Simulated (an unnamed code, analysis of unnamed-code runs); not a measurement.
# The substitutional impurity La_B in MgB2C2 (Pnnm) at charge −1, part 2 of 2

One charge state (−1) of a substitutional impurity in MgB2C2 (Pnnm), run in a cell of 60 host atoms with 1 B taken out and 1 La put in.

unnamed code; plane-wave PAW DFT, PBEsol; relaxation and single points of a defect supercell at fixed charge in a uniform background.

So far: Set-up; Relaxing the atoms, PBEsol.

## (2) Relaxing the atoms, PBEsol (continued)

Level of this step: plane-wave PAW DFT, PBEsol; relaxation of all atoms of a defect supercell at fixed charge in a uniform background; PAW set soft_1 (unnamed code).

Step by step:

| step | energy less that of the first step (eV) | largest force component (eV/Å) |
| --- | --- | --- |
| 1 | 0.0000 | 28.4696 |
| 2 | -12.0691 | 14.4973 |
| 3 | -18.4072 | 6.0800 |
| 4 | -21.3751 | 3.1396 |
| 5 | -22.6445 | 3.3839 |
| 6 | -23.8072 | 2.3460 |
| 7 | -24.9338 | 1.9503 |
| 8 | -25.9507 | 1.0761 |
| 9 | -26.5059 | 0.3677 |
| 10 | -26.6494 | 0.6541 |
| 11 | -26.7055 | 0.2087 |
| 12 | -26.7065 | 0.2972 |
| 13 | -26.7366 | 0.1053 |
| 14 | -26.7468 | 0.1100 |
| 15 | -26.7517 | 0.0573 |
| 16 | -26.7529 | 0.0184 |
| 17 | -26.7532 | 0.0098 |

The atoms that moved most (Å, from the sites as typed, ahead of the random displacement, the mean shift of all atoms taken out):

| atom | dx | dy | dz | length |
| --- | --- | --- | --- | --- |
| La25 | 0.670 | -1.084 | -0.272 | 1.303 |
| Mg22 | 0.721 | -0.149 | 0.020 | 0.736 |
| C35 | 0.331 | 0.629 | -0.001 | 0.711 |
| Mg21 | -0.444 | 0.136 | 0.038 | 0.466 |
| B32 | 0.127 | 0.277 | 0.011 | 0.305 |
| Mg44 | -0.177 | -0.185 | -0.064 | 0.264 |
| B27 | 0.034 | -0.244 | 0.031 | 0.248 |
| B52 | 0.087 | 0.200 | -0.034 | 0.221 |

The largest force component ends at 0.0098 eV/Å, within the tolerance of 0.01 eV/Å. The energy fell by 26.75 eV, counted from the randomly displaced start.

Neighbours of La25 at the end:

| atom | distance (Å) |
| --- | --- |
| C37 | 2.274 |
| C35 | 2.402 |
| C57 | 2.477 |
| B27 | 2.509 |
| B32 | 2.657 |
| C39 | 2.789 |
| C33 | 2.843 |
| B52 | 2.844 |
| B5 | 2.862 |

## (3) Single point

This run also reports how far each state near the gap is spread, and the spin density at the nuclei.

Contents of qm1_M1.point/input.yaml:

```yaml
crystal:
  checkpoint: "../qm1_M1.relax_smeared.run"
  host: checkpoint
total_charge: -1
basis:
  ecutwfc: 420
  xc_grid: 2
hamiltonian:
  xc: pbesol
  pseudopotentials: { kind: paw, paw: { folder: soft_1 }, xc_functional: pbe }
kpoints:
  mp_grid: { grid: [1, 1, 1] }
magnetization:
  spin_polarized: true
  initial_magnetization: 1
  spin_locking: { lock_magnetization: hard }
scf:
  occupations: { method: fermi_dirac, width: 0.01 }
  max_iter: 60
output:
  forces: true
  eigenvalues: true
  charged_corrections:
    epsilon: [10.49, 6.47, 9.36]
    static_epsilon: [15.97, 10.3, 13.23]
    defect_position: [0.306868, 0.422731, 0.5]
  eigenstates: { localisation: true }
  populations: true
  efg: {}
  band_densities: [{ bands: [v1, v1] }, { bands: [c1, c1] }]
  write_density: true
  write_potential: true
  volumetric_format: npy
  elf: true
checkpoint:
  read: "../qm1_M1.relax_smeared.run"
  write: "../qm1_M1.point.run"
  compress: false
  write_wavefunctions: false
  write_every: 100000
```

The run is started by

```console
> dft run input.yaml --threads 4 --pin off --max-ram 7536MiB --backend cpu --events-out ev --progress --plain --runs-dir out
```

Numbers of over 12 decimals in the logs are rounded to 6 here.

What it wrote:

```text
[...]
crystal.checkpoint: the structure is that of <dir>, a `relax` run, at its step 17: its result, under pbesol at a charge of -1 e; 60 atoms read, 0 with a starting moment; crystal.structure_sha256 for this input is
La: projections on atomic orbitals take those of the free atom [Kr 4d10] 4f0 5s2 5p6 5d1 6s2, of charge +0.00 (hamiltonian.pseudopotentials.projection_atoms); the dataset's partial waves leave at most 1.9e-5 of an orbital's norm unspanned inside its sphere
La: output.efg is read without spin–orbit coupling, which moves field gradients at and beside such atoms by some per cent and up to a factor of two; PAW files take it under magnetization.noncollinear and magnetization.spin_orbit
[...]
Crystal: 60 atoms, lattice volume = 549.435 Å³
Basis set: ecut = 420 eV, 10723 PW (Γ), exchange–correlation on 120×120×120 points (8 copies of the dense FFT grid, shifted against one another)
Bands: 209, of which v1, the nominal top of the filled ones, is band 149 counted from 1 (148 counted from 0)
Symmetry: 1 space group operations
[...]
k-points: 1
[...]
Starting moments: Σ|m| = 1 μB on 60 of 60 sites; this step starts from the density that it was given
[...]
SCF iter   1: F=—  HF=-38532.819342 eV  |F-HF|=—  |Δ(HF+E_count)|=         —  Δρ=6.69e-7 (↑6.62e-7 ↓6.69e-7)  dr2=1.23e-8  dr2_m=3.82e-11  M=1.000 μB ∫|m|=1.236 μB  β_m=0.30  ethr=1.31e-11  ⟨swp⟩=3.5  Hψ=1005  notcnv=0
[...]
spin=Collinear: Resta preconditioning applied to the charge; magnetization (m = ρ↑ − ρ↓) channel mixes plain (no charge-response kernel on spin).
SCF iter   2: F=-38532.819342 eV  HF=-38532.819342 eV  |F-HF|=8.95e-10  |Δ(HF+E_count)|=  5.24e-10  Δρ=5.09e-7 (↑4.97e-7 ↓5.09e-7)  dr2=6.75e-9  dr2_m=2.31e-11  M=1.000 μB ∫|m|=1.236 μB  ethr=4.15e-12  ⟨swp⟩=6.0  Hψ=1775  notcnv=0
SCF 1 converged in 2 iterations: F = -38532.819342 eV  dr2 = 6.75e-9
[...]
SCF converged after 2 iterations
Magnetization: 1.0000 μB (149.0000 up, 148.0000 down)
Absolute magnetization: 1.2380 μB (∫|ρ↑−ρ↓|, with the PAW one-centre terms)
[...]
Per-site moments (μB) at R_I (Å): [(0.00195345, 0.937244), (0.00286395, 0.953526), (-0.000201846, 0.938299), [... 57 left out ...]
Free energy (F): -38532.819342 eV
[...]
Internal energy: -38532.819342 eV  (E = F + TS)
E sigma→0 (E₀):  -38532.819342 eV
Fermi energy:    9.825415 (↑ 9.956613, ↓ 9.622953) eV
[...]
--- Forces (eV/Å), atoms counted from 1 ---
  atom   1  Mg    -0.00196889     0.00137522    -0.00149387
  atom   2  Mg     0.00074219    -0.00122248    -0.00322455
  [... 18 atoms left out ...]
  atom  21  Mg     0.00068940     0.00232075     0.00239588
  [... 2 atoms left out ...]
  atom  24  Mg    -0.00105274     0.00405471    -0.00108570
  atom  25  La    -0.00250407    -0.00974273     0.00298157
  [... 5 atoms left out ...]
  atom  31  B     -0.00206224     0.00484665    -0.00532462
  [... 3 atoms left out ...]
  atom  35  C      0.00103214    -0.00513038     0.00089866
  [... 1 atom left out ...]
  atom  37  C     -0.00437110    -0.00621143     0.00356295
  [... 6 atoms left out ...]
  atom  44  Mg     0.00105450    -0.00528374     0.00176633
  atom  45  B     -0.00302107     0.00075117    -0.00340360
  [... 5 atoms left out ...]
  atom  51  B      0.00203667    -0.00361151    -0.00358954
  [... 5 atoms left out ...]
  atom  57  C      0.00053438    -0.00448806     0.00312305
  [... 3 atoms left out ...]
  max |Σ_I F_I| component: 2.59e-5 eV/Å
--- PAW observables at the nuclei: V_zz in 10²¹ V/m², potentials from the cell's mean, atoms counted from 1 ---
  [... 40 lines on atoms farther from the defect left out ...]
  atom  21  Mg V_zz =    +1.374015   η = 0.9570   by run symmetry: allowed
            electrostatic potential = -1102.851218 V   contact ρ = 7793.150218 e/Å³   contact ρ_s (e/Å³): all electrons -0.008623, valence -0.008534
  [... 4 lines on atoms farther from the defect left out ...]
  atom  24  Mg V_zz =    -1.125204   η = 0.5853   by run symmetry: allowed
[...]
atom  25  La V_zz =   -28.167124   η = 0.3031   by run symmetry: allowed
[...]
atom  31  B  V_zz =    +2.904389   η = 0.0168   by run symmetry: allowed
[...]
atom  35  C  V_zz =    +1.828265   η = 0.3933   by run symmetry: allowed
[...]
atom  37  C  V_zz =    +4.279119   η = 0.6091   by run symmetry: allowed
[...]
atom  44  Mg V_zz =    +1.104317   η = 0.8497   by run symmetry: allowed
[...]
atom  45  B  V_zz =    +2.832146   η = 0.3170   by run symmetry: allowed
[...]
atom  51  B  V_zz =    +2.776543   η = 0.0342   by run symmetry: allowed
[...]
atom  57  C  V_zz =    +3.692914   η = 0.6413   by run symmetry: allowed
[...]
F Makov-Payne    = n/a  (the rows are of the electrons' constant alone; dft place-levels tells what screens the charge)
[...]
--- Band table (eV) ---
[...]
--- Löwdin populations: 60 sites ---
  site symbol       q [e]    m [muB]
     0     Mg      8.3252     0.0030
     1     Mg      8.3399     0.0074
  [... 18 atoms left out ...]
    20     Mg      8.3524    -0.0002
  [... 2 atoms left out ...]
    23     Mg      8.3281     0.0022
    24     La     10.9444     0.0955
  [... 5 atoms left out ...]
    30      B      3.1913     0.0620
  [... 3 atoms left out ...]
    34      C      4.7120    -0.0216
  [... 1 atom left out ...]
    36      C      4.6006    -0.0113
  [... 6 atoms left out ...]
    43     Mg      8.3367     0.0021
    44      B      3.2066     0.0424
  [... 5 atoms left out ...]
    50      B      3.1952     0.0548
  [... 5 atoms left out ...]
    56      C      4.7486    -0.0075
  [... 3 atoms left out ...]
  spilling = 0.005097 (of n_electrons = 297.000000)
--- Band densities, each state counted as filled ---
  window                                       electrons  max residual (eV)  cut levels
  bands: [v1, v1]                    1.000000 + 1.000000             9.7e-6           0
  bands: [c1, c1]                    1.000000 + 1.000000             1.9e-5           0
```

Wall time 11 s (4 threads of Arm Neoverse V1, shared host); peak memory 0.98 GiB; 39 s of CPU time.

States next to the filling edge at the first k-point, on the run's own zero (eigenstates.tsv). The participation number counts the atoms that a state is spread over, of 60; bands count from 0.

| spin | band | energy (eV) | occupation | participation | largest share on | share |
| --- | --- | --- | --- | --- | --- | --- |
| down | 142 | 7.944 | 1.00 | 29.4 | C54 | 0.07 |
| down | 143 | 8.292 | 1.00 | 26.6 | C57 | 0.09 |
| down | 144 | 8.350 | 1.00 | 26.7 | C33 | 0.06 |
| down | 145 | 8.673 | 1.00 | 7.4 | C35 | 0.34 |
| down | 146 | 8.972 | 1.00 | 40.5 | C35 | 0.06 |
| down | 147 | 9.323 | 1.00 | 9.2 | C37 | 0.21 |
| down | 148 | 9.922 | 0.00 | 31.8 | B32 | 0.06 |
| down | 149 | 10.220 | 0.00 | 25.4 | B27 | 0.11 |
| down | 150 | 10.424 | 0.00 | 35.6 | La25 | 0.08 |
| down | 151 | 10.881 | 0.00 | 32.3 | B26 | 0.10 |
| down | 152 | 11.296 | 0.00 | 32.5 | La25 | 0.07 |
| up | 143 | 8.282 | 1.00 | 26.8 | C57 | 0.09 |
| up | 144 | 8.339 | 1.00 | 26.7 | C33 | 0.06 |
| up | 145 | 8.652 | 1.00 | 7.9 | C35 | 0.33 |
| up | 146 | 8.968 | 1.00 | 40.8 | C35 | 0.06 |
| up | 147 | 9.312 | 1.00 | 9.3 | C37 | 0.21 |
| up | 148 | 9.728 | 1.00 | 31.9 | B32 | 0.06 |
| up | 149 | 10.185 | 0.00 | 26.6 | B27 | 0.11 |
| up | 150 | 10.382 | 0.00 | 35.4 | La25 | 0.08 |
| up | 151 | 10.822 | 0.00 | 33.3 | B26 | 0.10 |
| up | 152 | 11.201 | 0.00 | 30.0 | B7 | 0.07 |
| up | 153 | 11.296 | 0.00 | 32.6 | La25 | 0.07 |

Under PBEsol at the zone centre alone, the highest filled state is spin up, spread over 32 of 60 atoms, and the lowest empty one, 0.19 eV above it, is spin down, spread over 32 of 60 atoms.

Valence electrons by atom (Löwdin), nearest atoms first, with the excess over far atoms of the same element, which can also hold differences between inequivalent host sites (the log counts sites from 0):

| atom | distance from the centre (Å) | electrons | excess |
| --- | --- | --- | --- |
| La25 | 1.30 | 10.944 | - |
| C57 | 1.69 | 4.749 | 0.124 |
| C37 | 1.74 | 4.601 | -0.024 |
| C35 | 2.11 | 4.712 | 0.088 |
| Mg44 | 2.22 | 8.337 | 0.013 |
| Mg24 | 2.38 | 8.328 | 0.005 |
| Mg21 | 2.68 | 8.352 | 0.029 |
| B51 | 2.72 | 3.195 | -0.002 |

The atoms' spheres hold 0.22 of the 1 μB, none over 0.03 μB.

Isotropic hyperfine couplings from the contact spin densities (Fermi contact term with core polarisation, no dipolar part), the largest:

| atom | isotope | distance from the centre (Å) | contact spin density (e/Å³) | A (MHz) |
| --- | --- | --- | --- | --- |
| La25 | 139La | 1.30 | -0.271 | -25.5 |
| B32 | 11B | 2.86 | 0.0353 | 7.5 |
| C35 | 13C | 2.11 | -0.0431 | -7.2 |
| B31 | 11B | 2.77 | 0.0290 | 6.2 |
| C15 | 13C | 3.19 | -0.0366 | -6.1 |
| C37 | 13C | 1.74 | -0.0267 | -4.4 |
| C57 | 13C | 1.69 | -0.0240 | -4.0 |
| C34 | 13C | 3.41 | -0.0227 | -3.8 |
| C39 | 13C | 4.07 | -0.0222 | -3.7 |
| C19 | 13C | 5.54 | -0.0221 | -3.7 |

Spin density in the ab plane at fractional z = 0.500, through the centre, with atoms of Mg and La and B and C within 0.45 Å of it.

Values in units of 1e-2 e/Å³, 13 rows by 16 columns, each cell a mean:
```
 0.0  0.0  0.1  0.1  0.0  0.0  0.0  0.0  0.0  0.0  0.0  0.0  0.0  0.0  0.0  0.0
-0.1 -0.1  0.0  0.0  0.0  0.0  0.0  0.0  0.0  0.0  0.0  0.0  0.0  0.0  0.0 -0.1
-0.3 -0.2  0.0  0.0  0.0  0.0 -0.1 -0.2 -0.1 -0.1  0.0  0.0  0.0  0.0  0.0 -0.1
-0.2 -0.1  0.0  0.0  0.0  0.0 -0.2 -0.4 -0.3 -0.2  0.0  0.0  0.0  0.0  0.0 -0.1
 0.0  0.0  0.0  0.0  0.0  0.0 -0.1 -0.2 -0.1 -0.1  0.0  0.0  0.0  0.0  0.0  0.0
 0.0  0.0  0.0  0.0  0.0  0.0  0.0  0.0  0.0  0.0  0.0  0.0  0.0  0.0  0.0  0.0
 0.0  0.0  0.1  0.0  0.0  0.0  0.0  0.0  0.0  0.0  0.0  0.0  0.0  0.0  0.0  0.0
 0.0  0.0  0.1  0.1  0.0  0.0  0.0 -0.1 -0.1 -0.2 -0.1  0.0  0.0  0.0  0.0  0.0
 0.0  0.0  0.1  0.2  0.2  0.2  0.1 -0.3 -0.7 -0.8 -0.6 -0.1  0.0  0.0  0.0  0.0
 0.0 -0.1  0.0  0.2  0.5  0.6  0.7 -0.1 -0.8 -0.9 -1.1 -0.3  0.0  0.0  0.0 -0.1
-0.1 -0.1  0.0  0.2  0.4  0.1  0.1  0.0 -0.1 -0.2 -0.2 -0.1  0.0  0.0  0.0  0.0
 0.0  0.0  0.0  0.2  0.2  0.1  0.0  0.0  0.0  0.0  0.0  0.0  0.0  0.0  0.0  0.0
 0.0  0.1  0.2  0.1  0.1  0.0  0.0  0.0  0.0  0.0  0.0  0.0  0.0  0.0  0.0  0.0
```
Columns run along a (8.5 Å), rows up along b (8.5 Å). Atoms in or near the plane, at fractional coordinates: Mg at (0.96, 0.56), Mg at (0.57, 0.91), La at (0.30, 0.27), B at (0.82, 0.92), B at (0.18, 0.06), B at (0.68, 0.57), C at (0.00, 0.22), C at (0.49, 0.71), C at (0.58, 0.29), C at (0.01, 0.79).

ELF in the ab plane at fractional z = 0.500, through the centre, with atoms of Mg and La and B and C within 0.45 Å of it. It is the smooth field of the valence electrons, not physical close to the nuclei.

Values, 13 rows by 16 columns, each cell a mean:
```
0.42 0.29 0.32 0.32 0.28 0.12 0.06 0.08 0.30 0.24 0.15 0.40 0.23 0.09 0.57 0.64
0.66 0.50 0.17 0.09 0.06 0.06 0.17 0.23 0.22 0.24 0.23 0.24 0.36 0.26 0.80 0.82
0.15 0.60 0.43 0.05 0.03 0.22 0.55 0.63 0.57 0.31 0.11 0.11 0.31 0.54 0.80 0.57
0.55 0.64 0.45 0.08 0.03 0.30 0.65 0.28 0.32 0.76 0.56 0.28 0.17 0.20 0.40 0.60
0.28 0.29 0.13 0.04 0.03 0.13 0.53 0.68 0.68 0.89 0.57 0.30 0.37 0.10 0.16 0.21
0.23 0.06 0.07 0.07 0.08 0.09 0.18 0.40 0.60 0.72 0.24 0.06 0.42 0.21 0.24 0.19
0.24 0.07 0.12 0.10 0.10 0.11 0.26 0.42 0.39 0.33 0.29 0.27 0.36 0.19 0.08 0.21
0.11 0.08 0.16 0.35 0.36 0.22 0.27 0.77 0.85 0.69 0.33 0.15 0.12 0.06 0.07 0.13
0.53 0.23 0.35 0.79 0.63 0.70 0.47 0.58 0.66 0.46 0.65 0.28 0.03 0.12 0.38 0.54
0.40 0.58 0.27 0.71 0.53 0.41 0.69 0.37 0.55 0.26 0.60 0.57 0.09 0.22 0.63 0.42
0.40 0.82 0.62 0.32 0.62 0.75 0.78 0.31 0.34 0.54 0.53 0.38 0.09 0.12 0.56 0.56
0.76 0.83 0.44 0.22 0.29 0.28 0.37 0.19 0.10 0.12 0.09 0.07 0.07 0.09 0.27 0.59
0.43 0.56 0.22 0.10 0.39 0.23 0.10 0.06 0.08 0.06 0.10 0.23 0.31 0.31 0.32 0.29
```
Columns run along a (8.5 Å), rows up along b (8.5 Å). Atoms in or near the plane, at fractional coordinates: Mg at (0.96, 0.56), Mg at (0.57, 0.91), La at (0.30, 0.27), B at (0.82, 0.92), B at (0.18, 0.06), B at (0.68, 0.57), C at (0.00, 0.22), C at (0.49, 0.71), C at (0.58, 0.29), C at (0.01, 0.79).

Valence density in the ab plane at fractional z = 0.500, through the centre, with atoms of Mg and La and B and C within 0.45 Å of it. It is the smooth field of the valence electrons, not physical close to the nuclei.

Values in e/Å³, 13 rows by 16 columns, each cell a mean:
```
 0  0  0  0  0  0  0  0  8 11  1  0  1  1  1  0
 1  0  0  0  0  0  0  0  4 13  2  0  0  1  1  1
 2  1  0  0  0  0  1  1  1  0  0  0  0  0  1  2
 1  1  0  0  0  0  1  2  2  1  0  0  0  0  0  1
 0  0  0  0  0  0  0  1  1  1  1  0  0  0  1  2
 5  0  0  0  0  0  0  0  0  1  1  1  1  0  4 20
 3  0  0  0  0  0  0  0  0  0  0  0  0  0  0  4
 0  0  0  0  1  0  0  0  1  0  0  0  0  0  0  0
 0  0  0  1  2  1  1  1  1  1  1  0  0  0  0  1
 1  1  0  1  2  2  1  1  1  2  1  0  0  0  1  1
 2  1  1  0  1  1  1  0  0  1  1  0  0  0  0  1
 1  1  1  0  0  0  0  0  0  0  0  0  0  0  0  0
 0  0  0  1  1  0  0  0  0  0  0  0  0  0  0  0
```
Columns run along a (8.5 Å), rows up along b (8.5 Å). Atoms in or near the plane, at fractional coordinates: Mg at (0.96, 0.56), Mg at (0.57, 0.91), La at (0.30, 0.27), B at (0.82, 0.92), B at (0.18, 0.06), B at (0.68, 0.57), C at (0.00, 0.22), C at (0.49, 0.71), C at (0.58, 0.29), C at (0.01, 0.79).

From the caveats of place-levels on the PBEsol run of this state at the zone centre alone, each cut to its opening words:

- charge −1 (1 μB): it parts from the run at its places by a charge that spreads by about 2.6 Å along one vector (1.3 Å or more is wide), by its potential at epsilon [10.49, 6.47, [...]
- charge −1 (1 μB): its only k-point is the zone centre, where a defect's energies can be off by tenths of an eV or more
- charge −1 (1 μB): the far atoms show a dipole or second moment of the defect's charge, for which the correction takes or leaves out 0.082 eV: further moments aren't read, and [...]
- charge −1 (1 μB): its displacements don't fall off away from the defect: farther atoms stand 0.086 Å off the host's places
- charge −1 (1 μB): flagged: stability check not made

## (4) Outcome

```json
{
 "charge": "−1",
 "total moment": "1.00 μB, locked in the input",
 "energy gained in the first finished relaxation of this state as set up": "26.75 eV, from the randomly displaced start",
 "largest displacement from the ideal sites": "1.30 Å",
 "neighbours of La25": "C 2.27, C 2.40, C 2.48, B 2.51, B 2.66, C 2.79, C 2.84, B 2.84 Å",
 "move of La25 off its site": "1.30 Å",
 "highest filled state at the first k-point": "spin up, spread over 32 of 60 atoms",
 "lowest empty state at the first k-point": "0.19 eV above it, spin down, spread over 32 of 60 atoms"
}
```

**Reading.** At charge −1 the cell relaxes by 26.75 eV from its start (a figure that depends in part on that start) in its first finished relaxation; after the last one (PBEsol) atoms stand up to 1.30 Å from the ideal sites; at the first k-point the highest filled state is spread over 32 of 60 atoms and the lowest empty one lies 0.19 eV above it. place-levels (PBEsol) holds charge −1 at 1 μB. The energy fell by 26.753 eV from the randomly displaced start; against the sites as typed, La25 ends farthest off, by 1.30 Å, once the mean shift is taken out. La25 ends 1.30 Å from where it was put, so the defect's name tells the start alone. Against a neutral run at the same places, place-levels reads the difference in charge as wide (2.63 Å where it is widest against the cell, wide from 1.34 Å); the carrier so read can be that of either run. Under PBEsol the spin or a carrier reads as spread out; as far as it is, those hyperfine couplings shrink as the cell grows and aren't those of a centre alone. Keep in mind: sampling at the zone centre alone can move energies of charged and open-shell states by tenths of an eV or more in cells of this size; the images are only 8.3 Å apart; PBEsol makes the gap too small and tends to spread out bound carriers; spin–orbit coupling, which can matter with heavy atoms, is left out.

[Logs are printed without paths, hosts, clocks, repeated set-up lines and the standing remarks that a program may print on its own settings, such as how far it seeks lower states.]

[Hosts, paths, dates, database ids (printed as entryN), source tags and the programs' standing remarks are cut or masked in the printed files.]

[A defect's name tells the site on which it was built; relaxed atoms can leave that site.]

[For some hosts the program warned that the k-mesh of the response run may be too coarse for force constants and the static dielectric constant; such warnings are not shown here.]
